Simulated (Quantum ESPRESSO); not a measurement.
# GaN (F-43m): converging a phonon run, part 2 of 4

Wanted: convergence of the phonon frequencies of GaN (F-43m).

Quantum ESPRESSO 7.5; DFT LDA, scalar-relativistic, plane waves, PseudoDojo norm-conserving pseudopotentials.

So far. Step 2 (A first look): A gap of 1.8 eV opens on this mesh, so the crystal is taken as an insulator; the start stands at -6.9 GPa. Step 4 (Ground state): The cell stands at 0.031 GPa, close enough for phonons. The relaxed cell has a = 4.453 Å (conventional setting).

## (5) Zone-centre response

At q = 0 one unit cell holds all displacements; symmetry groups them into irreducible representations that are solved one by one. The response to a field gives ε∞ and the Born charges, which polar modes need.

ph.in

```
phonons
 &inputph
    prefix='x',
    outdir='./tmp',
    fildyn='g.dyn',
    tr2_ph=1.0d-18,
    epsil=.true.,
 /
0.000000000000 0.000000000000 0.000000000000
```

The run is started by

```bash
> OMP_NUM_THREADS=1 mpirun -n 4 ph.x -nk 4 -in ph.in > ph.out
```

The log of the run:

```text
[banners, grids, parts of the stress and lines that vanish by symmetry left out]
[banner, memory and clock lines left out]
Program PHONON v.7.5

     ./tmp/x.save/

     IMPORTANT: XC functional enforced from input :
     Exchange-correlation= PW
                           (   1   4   0   0   0   0   0)
     Any further DFT definition will be discarded
     Please, verify this is what you really want

     G-vector sticks info

     Reading collected, re-writing distributed wavefunctions in ./tmp/

     Number and degeneracy of irreps per q-point
       N         xq(1)         xq(2)         xq(3)   N irreps
       1   0.000000000   0.000000000   0.000000000       2
        3   3

     Calculation of q =    0.0000000   0.0000000   0.0000000

     phonons

     bravais-lattice index     =            2
     lattice parameter (alat)  =       8.4146  a.u.
     unit-cell volume          =     148.9510 (a.u.)^3
     number of atoms/cell      =            2
     number of atomic types    =            2
     kinetic-energy cut-off    =      92.0000  Ry
     charge density cut-off    =     368.0000  Ry
     convergence threshold     =      1.0E-18
     beta                      =       0.7000
     number of iterations used =            4
     Exchange-correlation= PW
                           (   1   4   0   0   0   0   0)

     celldm(1)=    8.41462  celldm(2)=    0.00000  celldm(3)=    0.00000
     celldm(4)=    0.00000  celldm(5)=    0.00000  celldm(6)=    0.00000

     crystal axes: (cart. coord. in units of alat)
               a(1) = ( -0.5000  0.0000  0.5000 )
               a(2) = (  0.0000  0.5000  0.5000 )
               a(3) = ( -0.5000  0.5000  0.0000 )

     reciprocal axes: (cart. coord. in units 2 pi/alat)
               b(1) = ( -1.0000 -1.0000  1.0000 )
               b(2) = (  1.0000  1.0000  1.0000 )
               b(3) = ( -1.0000  1.0000 -1.0000 )

     Atoms inside the unit cell:

     Cartesian axes

     site n.  atom      mass           positions (alat units)
        1  Ga     69.7230   tau(    1) = (    0.00000    0.00000    0.00000  )
        2  N      14.0070   tau(    2) = (   -0.75000    0.75000    0.75000  )

     Computing dynamical matrix for
                    q = (   0.0000000   0.0000000   0.0000000 )

     25 Sym.Ops. (with q -> -q+G )

     G cutoff =  660.0200  (  17933 G-vectors)     FFT grid: ( 40, 40, 40)
     number of k points=    72
                       cart. coord. in units 2pi/alat
        k(    1) = (   0.0000000   0.0000000   0.0000000), wk =   0.0011574
        k(    2) = (  -0.0833333   0.0833333  -0.0833333), wk =   0.0092593
        k(    3) = (  -0.1666667   0.1666667  -0.1666667), wk =   0.0092593
        [... further k-points left out ...]

     PseudoPot. # 1 for Ga read from file:
     ./pseudo/Ga.upf
     Pseudo is Norm-conserving + core correction, Zval = 13.0
     Using radial grid of 1858 points,  6 beta functions with:
                l(1) =   0
                l(2) =   0
                l(3) =   1
                l(4) =   1
                l(5) =   2
                l(6) =   2

     PseudoPot. # 2 for N  read from file:
     ./pseudo/N.upf
     Pseudo is Norm-conserving + core correction, Zval =  5.0
     Using radial grid of 1058 points,  4 beta functions with:
                l(1) =   0
                l(2) =   0
                l(3) =   1
                l(4) =   1

     Mode symmetry, T_d (-43m)  point group:

     Electric field:
     Dielectric constant
     Born effective charges as d Force / d E

     Atomic displacements:
     There are    2 irreducible representations

     Representation     1      3 modes -  To be done

     Representation     2      3 modes -  To be done

     Alpha used in Ewald sum =   2.8000

     Electric Fields Calculation

      iter #   1   av.it.:   8.0
      thresh= 1.000E-02 alpha_mix =  0.700 |ddv_scf|^2 =  1.914E-08

      iter #   2   av.it.:  16.7
      thresh= 1.384E-05 alpha_mix =  0.700 |ddv_scf|^2 =  1.236E-09

      iter #   3   av.it.:  16.6
      thresh= 3.516E-06 alpha_mix =  0.700 |ddv_scf|^2 =  7.569E-11

      iter #   4   av.it.:  16.6
      thresh= 8.700E-07 alpha_mix =  0.700 |ddv_scf|^2 =  7.529E-13

      iter #   5   av.it.:  15.8
      thresh= 8.677E-08 alpha_mix =  0.700 |ddv_scf|^2 =  3.144E-14

      iter #   6   av.it.:  15.6
      thresh= 1.773E-08 alpha_mix =  0.700 |ddv_scf|^2 =  2.419E-16

      iter #   7   av.it.:  16.1
      thresh= 1.555E-09 alpha_mix =  0.700 |ddv_scf|^2 =  7.189E-18

      iter #   8   av.it.:  16.6
      thresh= 2.681E-10 alpha_mix =  0.700 |ddv_scf|^2 =  2.604E-20

     End of electric fields calculation

          Dielectric constant in cartesian axis

          (       5.764066930       0.000000000       0.000000000 )
          (       0.000000000       5.764066930      -0.000000000 )
          (       0.000000000      -0.000000000       5.764066930 )

          Effective charges (d Force / dE) in cartesian axis without acoustic sum rule applied (asr)

           atom    1  Ga    Mean Z*:        2.64527
      Ex  (        2.64527        0.00000        0.00000 )
      Ey  (        0.00000        2.64527        0.00000 )
      Ez  (       -0.00000        0.00000        2.64527 )
           atom    2  N     Mean Z*:       -2.64579
      Ex  (       -2.64579       -0.00000       -0.00000 )
      Ey  (       -0.00000       -2.64579        0.00000 )
      Ez  (       -0.00000        0.00000       -2.64579 )

          Effective charges Sum: Mean:       -0.00052
             -0.00052        0.00000       -0.00000
              0.00000       -0.00052        0.00000
              0.00000        0.00000       -0.00052

          Effective charges (d Force / dE) in cartesian axis with asr applied:
           atom    1  Ga    Mean Z*:        2.64553
      E*x (        2.64553        0.00000        0.00000 )
      E*y (        0.00000        2.64553        0.00000 )
      E*z (        0.00000        0.00000        2.64553 )
           atom    2  N     Mean Z*:       -2.64553
      E*x (       -2.64553       -0.00000       -0.00000 )
      E*y (       -0.00000       -2.64553       -0.00000 )
      E*z (       -0.00000       -0.00000       -2.64553 )

     Representation #   1 modes #   1   2   3

     Self-consistent Calculation

      iter #   1   av.it.:   8.9
      thresh= 1.000E-02 alpha_mix =  0.700 |ddv_scf|^2 =  3.922E-07

      iter #   2   av.it.:  16.0
      thresh= 6.263E-05 alpha_mix =  0.700 |ddv_scf|^2 =  7.717E-09

      iter #   3   av.it.:  16.6
      thresh= 8.785E-06 alpha_mix =  0.700 |ddv_scf|^2 =  2.233E-10

      iter #   4   av.it.:  16.5
      thresh= 1.494E-06 alpha_mix =  0.700 |ddv_scf|^2 =  1.162E-11

      iter #   5   av.it.:  16.2
      thresh= 3.408E-07 alpha_mix =  0.700 |ddv_scf|^2 =  1.033E-13

      iter #   6   av.it.:  16.0
      thresh= 3.214E-08 alpha_mix =  0.700 |ddv_scf|^2 =  4.299E-16

[...]
End of self-consistent calculation

     Convergence has been achieved

     Representation #   2 modes #   4   5   6

     Self-consistent Calculation

[...]
iter #   2   av.it.:  17.1
      thresh= 2.239E-04 alpha_mix =  0.700 |ddv_scf|^2 =  6.987E-07

      iter #   3   av.it.:  16.7
      thresh= 8.359E-05 alpha_mix =  0.700 |ddv_scf|^2 =  2.235E-09

      iter #   4   av.it.:  16.8
      thresh= 4.728E-06 alpha_mix =  0.700 |ddv_scf|^2 =  1.442E-11

      iter #   5   av.it.:  16.1
      thresh= 3.798E-07 alpha_mix =  0.700 |ddv_scf|^2 =  4.435E-14

      iter #   6   av.it.:  16.2
      thresh= 2.106E-08 alpha_mix =  0.700 |ddv_scf|^2 =  7.463E-16

      iter #   7   av.it.:  16.1
      thresh= 2.732E-09 alpha_mix =  0.700 |ddv_scf|^2 =  6.821E-18

      iter #   8   av.it.:  16.1
      thresh= 2.612E-10 alpha_mix =  0.700 |ddv_scf|^2 =  1.922E-19

     End of self-consistent calculation

     Convergence has been achieved

     Number of q in the star =    1
     List of q in the star:
          1   0.000000000   0.000000000   0.000000000

          Dielectric constant in cartesian axis

          (       5.764066930       0.000000000       0.000000000 )
          (       0.000000000       5.764066930      -0.000000000 )
          (       0.000000000      -0.000000000       5.764066930 )

          Effective charges (d Force / dE) in cartesian axis without acoustic sum rule applied (asr)

           atom    1  Ga    Mean Z*:        2.64527
      Ex  (        2.64527        0.00000        0.00000 )
      Ey  (        0.00000        2.64527        0.00000 )
      Ez  (       -0.00000        0.00000        2.64527 )
           atom    2  N     Mean Z*:       -2.64579
      Ex  (       -2.64579       -0.00000       -0.00000 )
      Ey  (       -0.00000       -2.64579        0.00000 )
      Ez  (       -0.00000        0.00000       -2.64579 )

          Effective charges Sum: Mean:       -0.00052
             -0.00052        0.00000       -0.00000
              0.00000       -0.00052        0.00000
              0.00000        0.00000       -0.00052

          Effective charges (d Force / dE) in cartesian axis with asr applied:
           atom    1  Ga    Mean Z*:        2.64553
      E*x (        2.64553        0.00000        0.00000 )
      E*y (        0.00000        2.64553        0.00000 )
      E*z (        0.00000        0.00000        2.64553 )
           atom    2  N     Mean Z*:       -2.64553
      E*x (       -2.64553       -0.00000       -0.00000 )
      E*y (       -0.00000       -2.64553       -0.00000 )
      E*z (       -0.00000       -0.00000       -2.64553 )

     Diagonalizing the dynamical matrix

     q = (    0.000000000   0.000000000   0.000000000 )

 **************************************************************************
     freq (    1) =       0.042049 [THz] =       1.402592 [cm-1]
     freq (    2) =       0.042049 [THz] =       1.402592 [cm-1]
     freq (    3) =       0.042049 [THz] =       1.402592 [cm-1]
     freq (    4) =      16.606316 [THz] =     553.927065 [cm-1]
     freq (    5) =      16.606316 [THz] =     553.927065 [cm-1]
     freq (    6) =      16.606316 [THz] =     553.927065 [cm-1]
 **************************************************************************

     Mode symmetry, T_d (-43m)  point group:

     freq (   1-   3) =          1.4  [cm-1]   --> T_2  G_15 P_4   I+R
     freq (   4-   6) =        553.9  [cm-1]   --> T_2  G_15 P_4   I+R
```

Run time: 4.2 min. Hardware: 4 MPI ranks of Arm Neoverse V1, shared host; 17 min of CPU time.

Read from the output:

- miss of the charge sum rule: 5.20e-4 e
- largest acoustic frequency at the zone centre before the sum rule: 1.4 cm⁻¹
- highest optical zone-centre mode (no LO-TO term): 553.9 cm⁻¹
- lowest optical zone-centre mode: 553.9 cm⁻¹
- mean high-frequency dielectric constant: 5.764
- largest Born charge in size (third of the trace): 2.646 e

Born charge (rows field, columns displacement), before the sum rule (e), principal values of the symmetric part by kind of site:

| atom | atoms with these values | low | middle | high | mean |
| --- | --- | --- | --- | --- | --- |
| Ga1 | 1 | 2.65 | 2.65 | 2.65 | 2.65 |
| N2 | 1 | -2.65 | -2.65 | -2.65 | -2.65 |

In full for N2:

```
-2.65  0.00  0.00
 0.00 -2.65  0.00
 0.00  0.00 -2.65
```

High-frequency dielectric tensor:

```
5.76 0.00 0.00
0.00 5.76 0.00
0.00 0.00 5.76
```

The acoustic modes at Γ come out as far as 1.4 cm⁻¹ from zero, where they should vanish, a small numerical error; the Born charges miss their sum rule by 5.2e-4 e, which is good.

## (6) Zone-centre analysis

A rigid shift of the crystal must cost nothing, but grids and finite bases break this; the acoustic sum rule is imposed before the matrix is diagonalised again. With Born charges the intensities follow, and the static dielectric tensor.

dynmat.in

```
 &input
    fildyn='g.dyn',
    asr='simple',
    fileig='dynmat.eig',
    lperm=.true.,
 /
```

The run is started by

```bash
> dynmat.x -in dynmat.in > dynmat.out
```

The log of the run:

```text
[banner, memory and clock lines left out]
Program DYNMAT v.7.5

     Reading Dynamical Matrix from file g.dyn
     ...Force constants read
     ...epsilon and Z* read
     A direction for q was not specified:TO-LO splitting will be absent

     Polarizability (A^3 units)
     multiply by 0.386395 for Clausius-Mossotti correction
         8.367871    0.000000    0.000000
         0.000000    8.367871   -0.000000
         0.000000   -0.000000    8.367871

     IR activities are in (D/A)^2/amu units

# mode   [cm-1]    [THz]      IR
    1     -0.00   -0.0000    0.0000
    2     -0.00   -0.0000    0.0000
    3      0.00    0.0000    0.0000
    4    553.92   16.6061   13.8438
    5    553.92   16.6061   13.8438
    6    553.92   16.6061   13.8438

Electronic dielectric permittivity tensor (relative, adimensional)
         5.764067    0.000000    0.000000
         0.000000    5.764067   -0.000000
         0.000000   -0.000000    5.764067

 ... with zone-center polar mode contributions
        10.123853    0.000000   -0.000000
         0.000000   10.123853    0.000000
        -0.000000    0.000000   10.123853
```

Wall time 0.46 s (1 thread).

Read from the output:

```
mean static dielectric constant : 10.12
```

Unit eigenvectors of the mass-weighted matrix after the sum rule; no LO-TO term. Modes at Γ, with each element's share of the kinetic energy:

| mode | frequency (cm⁻¹) | symmetry | Ga % | N % |
| --- | --- | --- | --- | --- |
| 1 | 0.0 | acoustic | 83 | 17 |
| 2 | 0.0 | acoustic | 83 | 17 |
| 3 | 0.0 | acoustic | 83 | 17 |
| 4 | 553.9 | T2 | 17 | 83 |
| 5 | 553.9 | T2 | 17 | 83 |
| 6 | 553.9 | T2 | 17 | 83 |

Displacements in mode 4 (553.9 cm⁻¹), the largest set to 1:
```
Ga1  0.00  0.00 -0.20
N2   0.00  0.00  1.00
```

Degenerate modes summed, no LO-TO term. Infrared lines, with heights relative to the strongest:

| position (cm⁻¹) | lines merged | label | IR intensity, relative |
| --- | --- | --- | --- |
| 554 | 3 | T2 | 100 |

Static dielectric tensor (ions relaxed, fixed cell):

```
10.12  0.00  0.00
 0.00 10.12  0.00
 0.00  0.00 10.12
```

The rule moves no optical mode by more than 0.1 cm⁻¹.

## (7) The LO-TO splitting (1 0 0)

A longitudinal polar mode sets up a macroscopic field that stiffens it; the term hangs on the direction from which q goes to zero.

dynmat.in

```
 &input
    fildyn='g.dyn',
    asr='simple',
    fileig='dynmat.eig',
    q(1)=1.0,
    q(2)=0.0,
    q(3)=0.0,
 /
```

The run is started by

```bash
> dynmat.x -in dynmat.in > dynmat.out
```

The log of the run:

```text
[banner, memory and clock lines left out]
Program DYNMAT v.7.5

     Reading Dynamical Matrix from file g.dyn
     ...Force constants read
     ...epsilon and Z* read

     Polarizability (A^3 units)
     multiply by 0.386395 for Clausius-Mossotti correction
         8.367871    0.000000    0.000000
         0.000000    8.367871   -0.000000
         0.000000   -0.000000    8.367871

     IR activities are in (D/A)^2/amu units

# mode   [cm-1]    [THz]      IR
    1     -0.00   -0.0000    0.0000
    2     -0.00   -0.0000    0.0000
    3      0.00    0.0000    0.0000
    4    553.92   16.6061   13.8438
    5    553.92   16.6061   13.8438
    6    734.10   22.0078   13.8438
```

The job ended after 0.45 s (1 thread).

Numbers from this step:

| Quantity | Value |
| --- | --- |
| highest mode moved by the LO-TO term | 734.1 cm⁻¹ |

Zone-centre frequencies as printed; negative means imaginary. Modes:

| mode | frequency (cm⁻¹) |
| --- | --- |
| 1 | 0 |
| 2 | 0 |
| 3 | 0 |
| 4 | 553.9 |
| 5 | 553.9 |
| 6 | 734.1 |

The field moves one mode, from 554 to 734 cm⁻¹; the others stay.

## (8) Ground state, k mesh 4×4×4

The response is a sum over the zone, so the k mesh is scanned at a fixed cell.

scf.in

```
 &control
    calculation='scf',
    prefix='x',
    outdir='./tmp',
    pseudo_dir='./pseudo',
    tprnfor=.true.,
    tstress=.true.,
 /
 &system
    ibrav=2,
    celldm(1)=8.41462023,
    nat=2,
    ntyp=2,
    ecutwfc=92.0,
    occupations='fixed',
    nbnd=11,
 /
 &electrons
    conv_thr=1.0d-12,
    mixing_beta=0.7,
    electron_maxstep=100,
 /
ATOMIC_SPECIES
 Ga     69.7230  Ga.upf
 N      14.0070  N.upf
ATOMIC_POSITIONS crystal
 Ga     0.000000000   0.000000000   0.000000000
 N      0.750000000   0.750000000   0.750000000
K_POINTS automatic
 4 4 4 0 0 0
```

The run is started by

```bash
> OMP_NUM_THREADS=1 mpirun -n 4 pw.x -nk 4 -in scf.in > scf.out
```

The log of the run:

```text
[banners, grids, parts of the stress and lines that vanish by symmetry left out]
[banner, memory and clock lines left out]
Program PWSCF v.7.5

[...]
kinetic-energy cutoff     =      92.0000  Ry
     charge density cutoff     =     368.0000  Ry
     scf convergence threshold =      1.0E-12
[...]
Exchange-correlation= SLA  PW   NOGX NOGC
                           (   1   4   0   0   0   0   0)
[...]
24 Sym. Ops. (no inversion) found
[...]
number of k points=     8
[...]
End of self-consistent calculation
[...]
highest occupied, lowest unoccupied level (ev):    10.8635   12.8505
!    total energy              =    -173.54475739 Ry
[...]
convergence has been achieved in  16 iterations
[...]
atom    1 type  1   force =     0.00000000    0.00000000   -0.00000000
     atom    2 type  2   force =     0.00000000    0.00000000    0.00000000
     Total force =     0.000000     Total SCF correction =     0.000000
[...]
total   stress  (Ry/bohr**3)                   (kbar)     P=       -0.32
[...]
XML data file, charge density, pseudopotentials, collected wavefunctions
```

The job ended after 2.4 s (4 MPI ranks).

## (9) Linear response at Γ, k mesh 4×4×4

It starts from a fresh copy of the ground state of step 8.

ph.in, as its differences from that of step 5:

```diff
@@ -4,3 +4,3 @@
     outdir='./tmp',
-    fildyn='g.dyn',
+    fildyn='s.dyn',
     tr2_ph=1.0d-18,
```

The run is started by

```bash
> OMP_NUM_THREADS=1 mpirun -n 4 ph.x -nk 4 -in ph.in > ph.out
```

The log of the run:

```text
[banners, grids, parts of the stress and lines that vanish by symmetry left out]
[banner, memory and clock lines left out]
Program PHONON v.7.5

[...]
Exchange-correlation= PW
                           (   1   4   0   0   0   0   0)
[...]
kinetic-energy cut-off    =      92.0000  Ry
     charge density cut-off    =     368.0000  Ry
     convergence threshold     =      1.0E-18
[...]
Exchange-correlation= PW
                           (   1   4   0   0   0   0   0)
[...]
q = (   0.0000000   0.0000000   0.0000000 )
     25 Sym.Ops. (with q -> -q+G )
     G cutoff =  660.0200  (  17933 G-vectors)     FFT grid: ( 40, 40, 40)
     number of k points=     8
[...]
Mode symmetry, T_d (-43m)  point group:
[...]
Dielectric constant
[...]
End of electric fields calculation
          Dielectric constant in cartesian axis
          (       8.406744243      -0.000000000       0.000000000 )
[...]
Ey  (        0.00000        2.61866       -0.00000 )
      Ez  (        0.00000        0.00000        2.61866 )
           atom    2  N     Mean Z*:       -3.15560
      Ex  (       -3.15560       -0.00000       -0.00000 )
      Ey  (       -0.00000       -3.15560       -0.00000 )
      Ez  (       -0.00000       -0.00000       -3.15560 )
          Effective charges Sum: Mean:       -0.53694
[...]
Effective charges (d Force / dE) in cartesian axis with asr applied:
           atom    1  Ga    Mean Z*:        2.88713
[...]
atom    2  N     Mean Z*:       -2.88713
[...]
q = (    0.000000000   0.000000000   0.000000000 )
[...]
freq (    1) =       0.089783 [THz] =       2.994845 [cm-1]
     freq (    2) =       0.089783 [THz] =       2.994845 [cm-1]
     freq (    3) =       0.089783 [THz] =       2.994845 [cm-1]
     freq (    4) =      16.614573 [THz] =     554.202509 [cm-1]
     freq (    5) =      16.614573 [THz] =     554.202509 [cm-1]
     freq (    6) =      16.614573 [THz] =     554.202509 [cm-1]
[...]
Mode symmetry, T_d (-43m)  point group:
     freq (   1-   3) =          3.0  [cm-1]   --> T_2  G_15 P_4   I+R
     freq (   4-   6) =        554.2  [cm-1]   --> T_2  G_15 P_4   I+R
```

It took 30 s on 4 MPI ranks; 2 min of CPU time.

## (10) Self-consistent run for the response, k mesh 6×6×6

scf.in, as its differences from that of step 8:

```diff
@@ -29,2 +29,2 @@
 K_POINTS automatic
- 4 4 4 0 0 0
+ 6 6 6 0 0 0
```

The run is started by

```bash
> OMP_NUM_THREADS=1 mpirun -n 4 pw.x -nk 4 -in scf.in > scf.out
```

The log of the run:

```text
[banners, grids, parts of the stress and lines that vanish by symmetry left out]
[banner, memory and clock lines left out]
Program PWSCF v.7.5

[...]
kinetic-energy cutoff     =      92.0000  Ry
     charge density cutoff     =     368.0000  Ry
     scf convergence threshold =      1.0E-12
[...]
Exchange-correlation= SLA  PW   NOGX NOGC
                           (   1   4   0   0   0   0   0)
[...]
24 Sym. Ops. (no inversion) found
[...]
number of k points=    16
[...]
End of self-consistent calculation
[...]
highest occupied, lowest unoccupied level (ev):    10.8218   12.8297
!    total energy              =    -173.54915965 Ry
[...]
convergence has been achieved in  17 iterations
[...]
atom    1 type  1   force =     0.00000000    0.00000000    0.00000000
     atom    2 type  2   force =     0.00000000    0.00000000    0.00000000
     Total force =     0.000000     Total SCF correction =     0.000000
[...]
total   stress  (Ry/bohr**3)                   (kbar)     P=       -0.09
[...]
XML data file, charge density, pseudopotentials, collected wavefunctions
```

The job ended after 3.9 s (4 MPI ranks).

(Continued in part 3 of 4.)

[Host names and launcher messages were left out of these logs when they were recorded.]

[Logs are printed without paths, hosts, clocks, repeated set-up lines and the standing remarks that a program may print on its own settings, such as how far it seeks lower states.]

[Hosts, paths, dates, database ids (printed as entryN), source tags and the programs' standing remarks are cut or masked in the printed files.]
